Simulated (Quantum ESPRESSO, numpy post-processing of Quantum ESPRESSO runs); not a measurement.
# Pisarenko plot of p-type rutile TiO₂ at 300 K: slope, density-of-states mass and the Seebeck coefficient at heavy doping

A Pisarenko plot shows the Seebeck coefficient against the logarithm of the carrier density. Thermoelectric workers use it to extract a band mass from a few samples and to estimate what heavier doping will cost in voltage. Here it is applied to holes in rutile TiO₂. Four computed points give the line, and two heavier dopings are withheld to test it. The first attempt at a prediction below contains an error, which a check exposes and which is then corrected.

## The law

In the Boltzmann equation, e|S|T is the mean energy of the carriers that conduct, measured from the Fermi level. With a constant relaxation time and a parabolic band, states at energy E above the band edge (counted into the band) carry the weight E^(3/2)(−∂f/∂E). Integration by parts gives

|S| = (k_B/e) [ (5/3) F_{3/2}(η)/F_{1/2}(η) − η ],

where F_j(η) = ∫ t^j dt/(exp(t − η) + 1) and η is the Fermi level in units of k_BT, counted from the band edge into the band. Far from degeneracy the first term is 5/2 and η = ln(n/N), so that

|S| = (k_B/e) [ 5/2 − ln(n/N) ], N = 2(2π m_d k_BT/h²)^(3/2).

The slope against ln n is −k_B/e for any rigid band in this limit, because the mean energy of the conducting carriers above the band edge no longer depends on doping. Only the intercept knows the material.

The next term in x = n/N changes η to ln x + x/√8 and the first term to (5/2)(1 + x/2^(5/2)). Hence

|S| = (k_B/e) [ 5/2 − ln x + c x ], c = 5/2^(7/2) − 1/√8 ≈ 0.0884.

## Data and fitted line

The Seebeck coefficients were post-processed from Quantum ESPRESSO runs with the PBE functional, plane waves and scalar-relativistic PseudoDojo norm-conserving pseudopotentials, without spin-orbit coupling. Starting structures of one or more of the runs came from the Crystallography Open Database. Each value is the mean of the diagonal of the tensor, with its positive sign dropped.

| quantity | symbol | value | unit | origin |
| --- | --- | --- | --- | --- |
| temperature | T | 300 | K | setting of the series |
| first withheld doping | n_1^* | 1.0×10²⁰ | cm⁻³ | setting of the series |
| second withheld doping | n_2^* | 3.0×10²⁰ | cm⁻³ | setting of the series |
| ∣S∣ at the lightest fitted doping, 1×10¹⁸ cm⁻³ | ∣S_0∣ | 606.7 | µV/K | computed [1] |

[1] Computed: Quantum ESPRESSO runs, post-processed, DFT PBE, scalar-relativistic, plane waves, PseudoDojo norm-conserving pseudopotentials.

Constants: k_B = 8.6173×10⁻⁵ eV/K; m_0 = 9.1094×10⁻³¹ kg; h = 6.6261×10⁻³⁴ J s; k_B = 1.3806×10⁻²³ J/K.

Fitted rows, X = ln(n/10¹⁸ cm⁻³); u = X less its mean, w = |S| less its mean; the sums of the last two columns are S_xx and S_xy (computed: Quantum ESPRESSO runs, post-processed, DFT PBE, scalar-relativistic, plane waves, PseudoDojo norm-conserving pseudopotentials):

| n (cm⁻³) | X | ∣S∣ (µV/K) | u | w | u² | u·w |
| --- | --- | --- | --- | --- | --- | --- |
| 1×10¹⁸ | 0.000 | 606.7 | −1.7007 | 146.05 | 2.8924 | −248.39 |
| 3×10¹⁸ | 1.099 | 512.1 | −0.6017 | 51.45 | 0.3620 | −30.96 |
| 1×10¹⁹ | 2.303 | 408.7 | 0.6023 | −51.95 | 0.3628 | −31.29 |
| 3×10¹⁹ | 3.401 | 315.1 | 1.7003 | −145.55 | 2.8910 | −247.48 |
| sum | 6.803 | 1842.6 |  |  | 6.5082 | −558.12 |
| mean | 1.7007 | 460.65 |  |  |  |  |

The least-squares slope and intercept, with X = ln(n/10¹⁸ cm⁻³), are

b = S_xy/S_xx = (−558.12)/6.5082 = −85.76 µV/K

a = 460.65 − (−85.76) × 1.7007 = 606.50 µV/K.

Residuals of the line, |S| less (intercept + slope × X) (arithmetic):

| X | ∣S∣ | line | residual |
| --- | --- | --- | --- |
| 0.000 | 606.7 | 606.50 | 0.20 |
| 1.099 | 512.1 | 512.25 | −0.15 |
| 2.303 | 408.7 | 408.99 | −0.29 |
| 3.401 | 315.1 | 314.83 | 0.27 |

The scatter is the root of the summed squared residuals divided by 4 − 2 = 2:

s = 0.33 µV/K.

The residuals are positive at both ends and negative between them, which is a slight upward curvature.

The universal slope has the size

k_B/e = 8.6173×10⁻⁵ × 10⁶ = 86.17 µV/K.

## The mass

The limit law holds best at the lightest fitted doping, so N is taken from that row:

N = 10¹⁸ × exp(606.7/86.17 − 2.5) = 9.38×10¹⁹ cm⁻³.

Solving the definition of N for the mass, with 10⁶ converting cm⁻³ to m⁻³, gives

m_d = (N/2)^(2/3) h²/(2π k_BT)

m_d/m₀ = (9.38×10¹⁹ × 10⁶/2)^(2/3) × (6.6261×10⁻³⁴)² / (2.602×10⁻²⁰ × 9.1094×10⁻³¹) = 2.41.

An error of 1 µV/K in |S| would move N by about 1 % and the mass by somewhat less.

Mass that the same recipe gives from each fitted row (a rise at the heaviest rows holds the degeneracy that the recipe omits) (arithmetic):

| n (cm⁻³) | m_d (m₀) |
| --- | --- |
| 1×10¹⁸ | 2.41 |
| 3×10¹⁸ | 2.41 |
| 1×10¹⁹ | 2.42 |
| 3×10¹⁹ | 2.44 |

At the heaviest row x is about 0.3, and the omitted term c x should raise the apparent mass by about 2 %, or 0.05 m₀. The rise in the table is 0.03 m₀.

## Predicting the withheld dopings

The first withheld doping is a hundred times the reference density of 10¹⁸ cm⁻³. The fitted line gives

|S₁|_line = 606.50 + (−85.76) × log₁₀(10²⁰/10¹⁸) = 435.0 µV/K.

This cannot be right. The fitted row at 10¹⁹ cm⁻³ already lies at 408.7 µV/K, and |S| falls with doping. From 10¹⁸ to 10¹⁹ cm⁻³ the computed values drop by about 200 µV/K, far more than the 85.76 µV/K that the last step allowed for a decade.

The fault is the logarithm. The slope was fitted per unit of ln n but was applied per decade, and a decade is 2.303 units of ln n. With the natural logarithm,

|S₁|_line = 606.50 + (−85.76) × ln(10²⁰/10¹⁸) = 211.6 µV/K.

With the degeneracy term, x = 1.066 and

|S₁|_corr = 86.17 × (2.5 − 0.06401 + 0.09424) = 218.0 µV/K.

For the second withheld doping,

x₂ = 3.0×10²⁰/(9.38×10¹⁹) = 3.20

|S₂|_line = 606.50 + (−85.76) × ln(3.0×10²⁰/10¹⁸) = 117 µV/K

|S₂|_corr = 86.17 × (2.5 − 1.163 + 0.0884 × 3.20) = 140 µV/K.

Since x₂ is no longer small, the full integrals are a useful control. The Fermi level follows from (2/√π)F_{1/2}(η₂) = 3.20, by halving the interval from 2 to 3 and evaluating the integral by quadrature each time. The root is η₂ = 2.25.

Fermi integrals at that η (arithmetic):

| j | F_j(η) |
| --- | --- |
| 1/2 | 2.838 |
| 3/2 | 6.538 |

|S₂|_par = 86.17 × [ (5/3) × 6.538/2.838 − 2.25 ] = 137 µV/K.

## Against the full calculation

The references are computed at the same PBE level as the fitted points. They test the parabolic model and its approximations, not PBE or the constant relaxation time.

| quantity | this estimate | held against | unit | estimate less reference |
| --- | --- | --- | --- | --- |
| ∣S∣ at 1×10²⁰ cm⁻³, fitted line | 211.6 | 215.3 (a) | µV/K | −3.7 (−1.7 %) |
| the same, with the degeneracy term | 218.0 | 215.3 (a) | µV/K | +2.7 (+1.3 %) |
| ∣S∣ at 3×10²⁰ cm⁻³, fitted line | 117 | 132 (a) | µV/K | −15.0 (−11.4 %) |
| the same, with the degeneracy term | 140 | 132 (a) | µV/K | +8.0 (+6.1 %) |
| the same, parabolic band with the full integrals | 137 | 132 (a) | µV/K | +5.0 (+3.8 %) |
| size of the slope: k_B/e against the fitted one | 86.17 | 85.76 (b) | µV/K | +0.41 (+0.5 %) |
| density-of-states mass, against the value from the integrated density of states at 300 K | 2.41 | 2.49 (c) | m₀ | −0.080 (−3.2 %) |

(a) Full calculation of the withheld doping, by Quantum ESPRESSO runs, post-processed, DFT PBE, scalar-relativistic, plane waves, PseudoDojo norm-conserving pseudopotentials.

(b) The fit above.

(c) Full calculation, as in [1].

**Slope.** Differentiating the corrected law gives −(k_B/e)(1 − c x). The reduction is about 3 % at the heaviest fitted row and negligible at the lightest, so a fitted slope slightly below k_B/e is what degeneracy should produce.

**Mass.** State counting gives a mass 0.08 m₀ larger. That corresponds to an N about 5 % larger, or to a constant about 0.05 below 5/2. A small departure of the band from parabolic form would suffice, and the full calculation shows that there is one: at fixed light doping, doubling the temperature raises |S| by about 80 µV/K, where a parabolic band would give (3/2)(k_B/e) ln 2, about 90 µV/K.

**Heavier withheld doping.** The line lies 20 µV/K below the full parabolic result, which is the cost of ignoring degeneracy. Its actual miss is smaller because the parabolic result is itself 5 µV/K too high. Of the corrected form's excess of 8 µV/K, only 3 µV/K comes from cutting off the series. The larger part remains with the full integrals and so belongs to the parabolic model with this N.

**Lighter withheld doping.** The next term of the series goes as x², so cutting it off costs only about 0.3 µV/K here. Most of the 2.7 µV/K excess again points to the band. The line's small miss is partly luck: it omits a degeneracy term worth about 8 µV/K, but gains from its shallower fitted slope and from the same departure of the band.

## Where the forms fail

Further members of the series, neither fitted nor withheld (lighter or heavier dopings) (computed: Quantum ESPRESSO runs, post-processed, DFT PBE, scalar-relativistic, plane waves, PseudoDojo norm-conserving pseudopotentials):

| n (cm⁻³) | ∣S∣ (µV/K) |
| --- | --- |
| 1×10¹⁷ | 805.1 |
| 1×10²¹ | 63.0 |

Towards light doping the law holds: the decade from 10¹⁷ to 10¹⁸ cm⁻³ costs about 200 µV/K, as between the fitted rows. At 10²¹ cm⁻³ the fitted line has fallen to roughly 14 µV/K and soon crosses zero, which a parabolic band never does. The corrected form fails the other way. Its derivative vanishes at x = 1/c, about 11, so it has a false minimum of roughly 90 µV/K near this same doping.

For a real sample the scattering law can matter more than the misses at the two withheld dopings. Acoustic phonons would change the constant 5/2 to 2, and ionised impurities would change it to 4. Reading such data with 5/2 would make the mass too small by a factor of about 1.4 or too large by about 2.7, with the slope unchanged.

The model also assumes rigid bands and fully ionised dopants, and leaves out phonon drag. These are serious assumptions for rutile, which is ordinarily n-type through oxygen deficiency, is hard to dope with holes, and can localise carriers as polarons.

## Rule of thumb

Ten times the carrier density costs nearly 200 µV/K, as long as |S| stays above about 300 µV/K. Below that, add the term c x, which here stays within about 6 % up to n ≈ 3N. The rule needs one type of carrier, band conduction and a scattering law that doesn't change with doping.

Wall times in the study that this comes from, which may hold more runs than are used here (Quantum ESPRESSO's pw.x, PBE, TiO2, 6 atoms, cutoff 84 Ry), all on 4 MPI ranks of Intel Xeon at 2.70GHz, shared host:

| run | k-mesh | dense mesh | wall time |
| --- | --- | --- | --- |
| SCF | 6×6×10 | – | 1.8 min |
| states at fixed density | 10×10×14 | 10×10×14 | 63 s |

Each time is that of one step. Some steps read the files of earlier runs, which need not all be listed here.

[This study's Quantum ESPRESSO runs used version 7.5.]
